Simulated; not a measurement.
**Lattice dynamics of RbH (Fm-3m)**

Wanted: phonon frequencies of RbH (Fm-3m) and what follows from them.

Calculated with an electronic-structure code; DFT LDA, scalar-relativistic, plane waves, PAW; PAW set soft_1.

The database entry behind the starting cell differs from later determinations by our own check (0.1 to 0.3 % short, probably kX units), so it need not match the best structure at ambient conditions.

### 1. Set-up

Symmetry: Fm-3m, No. 225, cubic system. Conventional cell: a = 6.037 Å, b = 6.037 Å, c = 6.037 Å, α = 90.00°, β = 90.00°, γ = 90.00°. Rb has 6 H at 3.02 Å nearest. Nearest to H lie 6 Rb at 3.02 Å. Farther neighbours are not listed.

Coordinates:

```cif
data_structure
_symmetry_space_group_name_H-M 'P 1'
_symmetry_Int_Tables_number 1
_cell_length_a 4.2688
_cell_length_b 4.2688
_cell_length_c 4.2688
_cell_angle_alpha 60.000
_cell_angle_beta 60.000
_cell_angle_gamma 60.000
_cell_volume 55.01
loop_
_atom_site_label
_atom_site_type_symbol
_atom_site_fract_x
_atom_site_fract_y
_atom_site_fract_z
_atom_site_occupancy
Rb1 Rb 0.00000 0.00000 0.00000 1
H2 H 0.50000 0.50000 0.50000 1
```

### 2. Relaxation

The cell and atoms are relaxed, since residual forces and stress would shift the frequencies.

input.yaml reads:

```yaml
crystal:
  lattice:
    - [0.0, 3.0185, 3.0185]
    - [3.0185, 0.0, 3.0185]
    - [3.0185, 3.0185, 0.0]
  atoms:
    - { symbol: Rb, position: [0.0, 0.0, 0.0] }
    - { symbol: H, position: [0.5, 0.5, 0.5] }
kpoints:
  mp_grid: { grid: [8, 8, 8] }
hamiltonian:
  xc: lda
  pseudopotentials: { kind: paw, paw: { folder: soft_1 }, xc_functional: pbe }
scf:
  occupations: { method: gaussian, width: 0.02 }
output:
  forces: true
  stress: true
  eigenvalues: true
relax:
  adjacent_minimum: "off"
  f_tol: 0.005
  max_steps: 80
  cell: { stress_tol: 0.05 }
```

Run with:

```console
$ dft run input.yaml --threads 4 --pin off --max-ram 10240MiB --backend cpu --events-out ev --progress --plain --runs-dir out
```

Numbers of over 12 decimals in the logs are rounded to 6 here.

Output:

```text
Engine: dft, aarch64-unknown-linux-gnu
Pseudopotentials: kind: paw
Pseudopotential: Rb, paw, valence charge 9, recommended cutoff 420 eV (normal), soft_1/Rb.paw
Pseudopotential: H, paw, valence charge 1, recommended cutoff 420 eV (normal), soft_1/H.paw
Functional definition: SPW92
  exchange = slater_x
  correlation = pw_c
Crystal: 2 atoms, lattice volume = 55.005 Å³
Basis set: ecut = 420 eV, 1067 PW (Γ)
Bands: 9, of which v1, the nominal top of the filled ones, is band 5 counted from 1 (4 counted from 0)
Symmetry: 48 space group operations
Space group: Fm-3m (ITA 225), of the structure as read, at distance tolerance 3.8e-5 Å
k-points: 29 of 512
Non-local potential: Rb, projectors of the file, l = 0: 3, l = 1: 2, l = 2: 2
Non-local potential: H, projectors of the file, l = 0: 2, l = 1: 1
PAW form: soft (Blöchl's): semilocal exchange-correlation on the pseudo side does not see the compensation charge
PAW frozen core: Rb, regenerated for the run's functional, and the local potential with it (the file was generated under x = pbe(κ = 0.804, μ = 0.219515), c = pbe(β = 0.066725))
PAW one-centre angular grid: Rb, 110 points (default); XC on 64 Gauss nodes
PAW one-centre angular grid: H, 110 points (default); XC on 64 Gauss nodes
Initial density: superposition of atomic densities (chi_scale 0.1, normalization cell, long waves kept (reshape's long-wave potential 0.00 eV rms))
Initial wavefunctions: pseudopotential atomic-orbital guess
Functional: x = slater, c = lda
SCF iter   1: F=—  HF=-3187.147555 eV  |F-HF|=—  |Δ(HF+E_count)|=         —  Δρ=3.35e-2  dr2=1.08e0  ethr=3.10e-3  ⟨swp⟩=7.1  Hψ=2095  notcnv=0
preconditioner: auto → none  [insulator: Δε(μ)=3.654 eV  Ē_g=13.569 eV  σ=0.020 eV  W_gap=1.00  n_scr=8 (ndim 8)  ℏωp=14.2 eV  f_vac=0.000  D(μ)=0.00/eV (n_scr^D=0)  ε∞_Penn≈2.1]
SCF iter   2: F=—  HF=-3186.763765 eV  |F-HF|=—  |Δ(HF+E_count)|=   3.84e-1  Δρ=6.09e-3  dr2=3.08e-2  ethr=3.10e-3  ⟨swp⟩=2.8  Hψ=676  notcnv=0
SCF iter   3: F=—  HF=-3186.764354 eV  |F-HF|=—  |Δ(HF+E_count)|=   5.89e-4  Δρ=2.95e-3  dr2=3.76e-3  ethr=3.08e-4  ⟨swp⟩=2.0  Hψ=484  notcnv=0
SCF iter   4: F=—  HF=-3186.765728 eV  |F-HF|=—  |Δ(HF+E_count)|=   1.37e-3  Δρ=2.68e-4  dr2=3.31e-5  ethr=3.76e-5  ⟨swp⟩=2.0  Hψ=377  notcnv=0
SCF iter   5: F=—  HF=-3186.765747 eV  |F-HF|=—  |Δ(HF+E_count)|=   1.91e-5  Δρ=3.64e-5  dr2=3.56e-7  ethr=3.31e-7  ⟨swp⟩=2.9  Hψ=408  notcnv=0
SCF iter   6: F=-3186.765748 eV  HF=-3186.765748 eV  |F-HF|=3.48e-8  |Δ(HF+E_count)|=   6.32e-8  Δρ=1.11e-5  dr2=5.28e-8  ethr=1.00e-9  ⟨swp⟩=7.1  Hψ=1576  notcnv=0
SCF 1 converged in 6 iterations: F = -3186.765748 eV  dr2 = 5.28e-8
  greatest PAW one-centre occupation: 0.974 electrons in one spin orbital (limit 2), on the Rb atom at site 0 (counted from 0), in its partial waves of l = 0
relax step   1: F+E_penalty+E_count = -3186.76574751 eV  Δ(F+E_penalty+E_count) = +0.000e0 eV  max|allowed force component| = 8.094e-31 eV/Å  Δτ_max = 0.0000 Å  P = -1.467 GPa  Ω = 55.005 Å³  (6 SCF iters, dr2 threshold 1.00e-7 eV, accepted)
Crystal: 2 atoms, lattice volume = 51.323 Å³
Basis set: ecut = 420 eV, 965 PW (Γ)
Initial density: handed on by an earlier stage of this run
Initial wavefunctions: those handed on with the density
iter 1 solved again at ethr=8.24e-5 eV; its pass at ethr=3.10e-3 eV (dr2=8.24e-3 eV) is discarded
SCF iter   1: F=—  HF=-3186.795130 eV  |F-HF|=—  |Δ(HF+E_count)|=         —  Δρ=3.10e-3  dr2=7.82e-3  ethr=8.24e-5  ⟨swp⟩=1.5  Hψ=2399  notcnv=0
preconditioner: auto → none  [insulator: Δε(μ)=2.575 eV  Ē_g=13.859 eV  σ=0.020 eV  W_gap=1.00  n_scr=8 (ndim 8)  ℏωp=14.7 eV  f_vac=0.001  D(μ)=0.00/eV (n_scr^D=0)  ε∞_Penn≈2.1]
SCF iter   2: F=—  HF=-3186.792273 eV  |F-HF|=—  |Δ(HF+E_count)|=   2.86e-3  Δρ=4.38e-4  dr2=1.58e-4  ethr=7.82e-5  ⟨swp⟩=2.0  Hψ=404  notcnv=0
SCF iter   3: F=—  HF=-3186.792275 eV  |F-HF|=—  |Δ(HF+E_count)|=   1.92e-6  Δρ=1.97e-4  dr2=1.62e-5  ethr=1.58e-6  ⟨swp⟩=2.0  Hψ=290  notcnv=0
SCF iter   4: F=-3186.792282 eV  HF=-3186.792282 eV  |F-HF|=8.83e-8  |Δ(HF+E_count)|=   6.95e-6  Δρ=1.89e-5  dr2=1.42e-7  ethr=2.00e-9  ⟨swp⟩=5.7  Hψ=1719  notcnv=0
SCF 2 converged in 4 iterations: F = -3186.792282 eV  dr2 = 1.42e-7
relax step   2: F+E_penalty+E_count = -3186.79228186 eV  Δ(F+E_penalty+E_count) = -2.653e-2 eV  max|allowed force component| = 4.951e-31 eV/Å  Δτ_max = 0.0000 Å  P = -0.755 GPa  Ω = 51.323 Å³  energy of the carried Pulay correction = +5.175e-4 eV  (4 SCF iters, dr2 threshold 2.00e-7 eV, accepted)
Crystal: 2 atoms, lattice volume = 47.926 Å³
Basis set: ecut = 420 eV, 941 PW (Γ)
iter 1 solved again at ethr=8.98e-5 eV; its pass at ethr=3.10e-3 eV (dr2=8.98e-3 eV) is discarded
SCF iter   1: F=—  HF=-3186.802712 eV  |F-HF|=—  |Δ(HF+E_count)|=         —  Δρ=3.40e-3  dr2=8.60e-3  ethr=8.98e-5  ⟨swp⟩=1.5  Hψ=2397  notcnv=0
preconditioner: auto → none  [insulator: Δε(μ)=2.510 eV  Ē_g=13.977 eV  σ=0.020 eV  W_gap=1.00  n_scr=8 (ndim 8)  ℏωp=15.2 eV  f_vac=0.000  D(μ)=0.00/eV (n_scr^D=0)  ε∞_Penn≈2.2]
SCF iter   2: F=—  HF=-3186.799496 eV  |F-HF|=—  |Δ(HF+E_count)|=   3.22e-3  Δρ=4.98e-4  dr2=1.91e-4  ethr=8.60e-5  ⟨swp⟩=2.0  Hψ=405  notcnv=0
SCF iter   3: F=—  HF=-3186.799482 eV  |F-HF|=—  |Δ(HF+E_count)|=   1.36e-5  Δρ=2.12e-4  dr2=1.70e-5  ethr=1.91e-6  ⟨swp⟩=2.0  Hψ=290  notcnv=0
SCF iter   4: F=-3186.799488 eV  HF=-3186.799488 eV  |F-HF|=1.06e-7  |Δ(HF+E_count)|=   5.87e-6  Δρ=2.41e-5  dr2=1.91e-7  ethr=2.00e-9  ⟨swp⟩=5.7  Hψ=1710  notcnv=0
SCF 3 converged in 4 iterations: F = -3186.799488 eV  dr2 = 1.91e-7
relax step   3: F+E_penalty+E_count = -3186.79948823 eV  Δ(F+E_penalty+E_count) = -7.206e-3 eV  max|allowed force component| = 4.314e-31 eV/Å  Δτ_max = 0.0000 Å  P = +0.175 GPa  Ω = 47.926 Å³  energy of the carried Pulay correction = +1.028e-3 eV  (4 SCF iters, dr2 threshold 2.00e-7 eV, accepted)
[...]
relax step   4: F+E_penalty+E_count = -3186.79969530 eV  Δ(F+E_penalty+E_count) = -2.071e-4 eV  max|allowed force component| = 2.085e-31 eV/Å  Δτ_max = 0.0000 Å  P = -0.014 GPa  Ω = 48.530 Å³  energy of the carried Pulay correction = +9.347e-4 eV  (4 SCF iters, dr2 threshold 7.66e-8 eV, accepted)
Initial wavefunctions: pseudopotential atomic-orbital guess (no wavefunctions were taken with the density)
iter 1 solved again at ethr=4.61e-8 eV; its pass at ethr=3.10e-3 eV (dr2=4.61e-6 eV) is discarded
SCF iter   1: F=—  HF=-3186.799043 eV  |F-HF|=—  |Δ(HF+E_count)|=         —  Δρ=1.18e-4  dr2=6.53e-7  ethr=4.61e-8  ⟨swp⟩=4.4  Hψ=3112  notcnv=0
preconditioner: auto → none  [insulator: Δε(μ)=2.428 eV  Ē_g=13.976 eV  σ=0.020 eV  W_gap=1.00  n_scr=8 (ndim 8)  ℏωp=15.1 eV  f_vac=0.007  D(μ)=0.00/eV (n_scr^D=0)  ε∞_Penn≈2.2]
SCF iter   2: F=—  HF=-3186.799043 eV  |F-HF|=—  |Δ(HF+E_count)|=   8.73e-9  Δρ=5.82e-5  dr2=1.46e-7  ethr=6.53e-9  ⟨swp⟩=1.2  Hψ=267  notcnv=0
SCF iter   3: F=—  HF=-3186.799043 eV  |F-HF|=—  |Δ(HF+E_count)|=   4.33e-7  Δρ=5.35e-6  dr2=6.50e-9  ethr=1.46e-9  ⟨swp⟩=1.4  Hψ=272  notcnv=0
SCF iter   4: F=-3186.799043 eV  HF=-3186.799043 eV  |F-HF|=2.73e-12  |Δ(HF+E_count)|=  4.40e-10  Δρ=2.74e-7  dr2=1.34e-11  ethr=1.00e-12  ⟨swp⟩=6.1  Hψ=1375  notcnv=0
SCF 5 converged in 4 iterations: F = -3186.799043 eV  dr2 = 1.34e-11
relax step   5: F+E_penalty+E_count = -3186.79904344 eV  Δ(F+E_penalty+E_count) = +6.519e-4 eV  max|allowed force component| = 3.133e-31 eV/Å  Δτ_max = 0.0000 Å  P = -0.027 GPa  Ω = 48.530 Å³  stress off target by 2.75e-2 GPa  SCF on the basis re-selected at this cell (its energy is not comparable with the rows above)  (4 SCF iters)
basis re-selected at this cell: Δ(F+E_penalty+E_count) = +6.519e-4 eV, ΔP = -0.013 GPa vs the last step (what re-selecting the basis moved, of the pressure what is left beyond the Pulay correction that the steps carried, after the strain that the cell walked since its last selection, with what the two solves' SCF thresholds leave and, on support functions, any second-order correction that the steps lacked; it is no m [...]
SCF converged after 4 iterations
Free energy (F): -3186.799043 eV
Harris-Foulkes:  -3186.799043 eV  (|F-HF|=2.73e-12)
Internal energy: -3186.799043 eV  (E = F + TS)
E sigma→0 (E₀):  -3186.799043 eV
Fermi energy:    4.113989 eV
--- Per-component energies (eV) ---
  E_band       = -86.088315
  E_kinetic    = 193.945249
  E_local      = -555.322849  (includes V_loc(G=0)·N_el)
  E_nonlocal   = 192.560434
  E_hartree    = 133.261858
  E_xc         = -131.311733
  E_vxc        = -140.075015  (∫ρ·V_xc dr)
  E_paw        = -2528.323050  (= ΣΔE_a)
  E_vpaw       = -43.719022  (= ΣTr[D̂ρ^β])
  E_aug_tail   = -0.000813  (compensation charges beyond the density's cutoff)
  E_ewald      = -491.879398
  E_core_change = 0.271259  (= ΣΔE_core)
  E_smearing   = -0.000000  (= −TS)
  E_closure    = -0.000000  (closes the sum)
  Σ components = -3186.799043   (vs F -3186.799043, Δ=0.00e0)
--- Forces (eV/Å), atoms counted from 1 ---
  atom   1  Rb    -0.00000000    -0.00000000    -0.00000000
  atom   2  H      0.00000000     0.00000000     0.00000000
  max |Σ_I F_I| component: 6.22e-31 eV/Å
--- Stress (GPa, compression-positive) ---
       -0.027458      -0.000000      -0.000000
       -0.000000      -0.027458       0.000000
       -0.000000       0.000000      -0.027458
  P = ⅓ Tr σ = -0.0275 GPa (-0.275 kbar)
--- Band table (eV; the first three rows and the last of 29) ---
  k-point 0: bands = ["-23.2432", "-7.0410", "-7.0410", "-7.0410", "0.5891", "9.5475", "9.5475", "9.5475", "10.0084"]
  k-point 1: bands = ["-23.2335", "-7.1650", "-7.0531", "-7.0531", "0.8667", "8.7703", "9.6622", "9.6622", "9.8147"]
  k-point 2: bands = ["-23.2102", "-7.4431", "-7.0822", "-7.0822", "1.5742", "7.2602", "9.5244", "9.5244", "9.9243"]
  k-point 28: bands = ["-23.1554", "-7.4890", "-7.4890", "-7.3169", "2.2784", "7.5885", "7.5885", "9.0074", "13.2091"]
--- Relaxed structure (4 steps of the walk, 4 accepted, 1 SCFs on fresh bases) ---
  F+E_penalty+E_count = -3186.79904344 eV   max|allowed force component| = 3.133e-31 eV/Å   (the final SCF, on the basis selected at the relaxed cell)
  cell:  # Å, volume = 48.5302 Å³
    - [0, 2.895081, 2.895081]
    - [2.895081, 0, 2.895081]
    - [2.895081, 2.895081, 0]
  atoms:
    - { symbol: Rb, position: [0, 0, 0] }
    - { symbol: H, position: [0.5, 0.5, 0.5] }
```

Elapsed: 1.7 s, on 4 threads of Arm Neoverse V1, shared host; peak memory 0.35 GiB; 5.3 s of CPU time.

Relaxation path:

```
step  energy less that of the first step (eV)  largest force component (eV/Å)  pressure (GPa)  volume (Å³)
   1                                   0.0000                          0.0000           -1.47        55.01
   2                                  -0.0265                          0.0000           -0.75        51.32
   3                                  -0.0337                          0.0000            0.17        47.93
   4                                  -0.0339                          0.0000           -0.01        48.53
  5*                                  -0.0333                          0.0000           -0.03        48.53
```

Relaxation steps marked * repeat the geometry before them on a plane-wave basis chosen anew for their cell, so energy and pressure can jump there.

Forces are held to the 48 operations that the run works with; a distortion that breaks them can't arise in this run.

```
conventional cell, symmetrised  before  after   change
                         a (Å)   6.037  5.790   -4.1 %
                         b (Å)   6.037  5.790   -4.1 %
                         c (Å)   6.037  5.790   -4.1 %
              volume (Å³/atom)   27.50  24.27  -11.8 %
```

The relaxed structure:

```
Rb H
1.0
     0.00000    2.89508    2.89508
     2.89508    0.00000    2.89508
     2.89508    2.89508    0.00000
Rb H
1 1
Direct
  0.00000 0.00000 0.00000
  0.50000 0.50000 0.50000
```

Numbers from this step:

| Property | Result |
| --- | --- |
| pressure | -0.02746 GPa |
| gap on the k-mesh | 2.428 eV |
| volume per atom | 24.27 Å³ |
| direct gap on mesh | 2.428 eV |

In this step the volume went from 27.50 to 24.27 Å³/atom.

### 3. Bringing the structure to rest

The relaxation is repeated from its end on the same settings, as a check that it has come to rest.

input.yaml, the sections that differ from step 2:

```yaml
crystal:
  lattice:
    - [0.0, 2.8950814377, 2.8950814377]
    - [2.8950814377, 0.0, 2.8950814377]
    - [2.8950814377, 2.8950814377, 0.0]
  atoms:
    - { symbol: Rb, position: [0.0, 0.0, 0.0] }
    - { symbol: H, position: [0.5, 0.5, 0.5] }
output:
  forces: true
  stress: true
  eigenvalues: true
  write_density: true
  write_potential: true
  elf: true
  volumetric_format: npy
# kpoints, hamiltonian, scf, relax: as in step 2
```

Output:

```text
[...]
Crystal: 2 atoms, lattice volume = 48.530 Å³
Basis set: ecut = 420 eV, 941 PW (Γ)
Bands: 9, of which v1, the nominal top of the filled ones, is band 5 counted from 1 (4 counted from 0)
Symmetry: 48 space group operations
[...]
k-points: 29 of 512
[...]
P = ⅓ Tr σ = -0.0275 GPa (-0.275 kbar)
--- Band table (eV; the first three rows and the last of 29) ---
[...]
--- Relaxed structure (1 steps of the walk, 1 accepted, 1 SCFs on fresh bases) ---
[...]
cell:  # Å, volume = 48.5302 Å³
    - [0.0, 2.8950814377, 2.8950814377]
    - [2.8950814377, 0.0, 2.8950814377]
    - [2.8950814377, 2.8950814377, 0.0]
  atoms:
    - { symbol: Rb, position: [0.0, 0.0, 0.0] }
    - { symbol: H, position: [0.5, 0.5, 0.5] }
[key lines of the parts left out:]
SCF converged after 4 iterations
Free energy (F): -3186.799043 eV
Fermi energy:    4.113987 eV
```

Elapsed: 0.81 s, on 4 threads; peak memory 0.35 GiB.

Little changed from the start: no atom moved by 0.005 Å and no cell edge by 0.1 %.

In this step the volume went from 24.27 to 24.27 Å³/atom.

### 4. Tight relaxation

Phonons need a cell at rest on their own settings, so the relaxation is repeated with tight tolerances on forces and stress on the k mesh and occupations of the first response run.

input.yaml, the sections that differ from step 3:

```yaml
scf:
  occupations: { method: fixed }
output:
  forces: true
  stress: true
  eigenvalues: true
relax:
  adjacent_minimum: "off"
  f_tol: 0.001
  max_steps: 60
  cell: { stress_tol: 0.01 }
# crystal, kpoints, hamiltonian: as in step 3
```

Output:

```text
[...]
Crystal: 2 atoms, lattice volume = 48.530 Å³
Basis set: ecut = 420 eV, 941 PW (Γ)
Bands: 9, of which v1, the nominal top of the filled ones, is band 5 counted from 1 (4 counted from 0)
Symmetry: 48 space group operations
[...]
k-points: 29 of 512
[...]
-0.000000       0.000000      -0.009656
  P = ⅓ Tr σ = -0.0097 GPa (-0.097 kbar)
--- Band table (eV; the first three rows and the last of 29) ---
[...]
--- Relaxed structure (2 steps of the walk, 2 accepted, 1 SCFs on fresh bases) ---
[...]
cell:  # Å, volume = 48.4713 Å³
    - [0, 2.893909, 2.893909]
    - [2.893909, 0, 2.893909]
    - [2.893909, 2.893909, 0]
  atoms:
    - { symbol: Rb, position: [0, 0, 0] }
    - { symbol: H, position: [0.5, 0.5, 0.5] }
[key lines of the parts left out:]
SCF converged after 5 iterations
Free energy (F): -3186.799049 eV
Fermi energy:    2.909940 eV
```

Wall time 1 s (4 threads); peak memory 0.34 GiB; 3 s of CPU time.

Little changed from the start: no atom moved by 0.005 Å and no cell edge by 0.1 %.

This step gave:

- pressure: -0.009656 GPa
- gap on the k-mesh: 2.427 eV
- volume per atom: 24.24 Å³
- direct gap on mesh: 2.427 eV

The forces vanish by symmetry and the pressure is -0.010 GPa, within the tolerances set. The cell now holds 24.24 Å³/atom.

(Part 1 of 3 ends here.)

[Logs are printed without paths, hosts, clocks, repeated set-up lines and the standing remarks that a program may print on its own settings, such as how far it seeks lower states.]

[Hosts, paths, dates, database ids (printed as entryN), source tags and the programs' standing remarks are cut or masked in the printed files.]
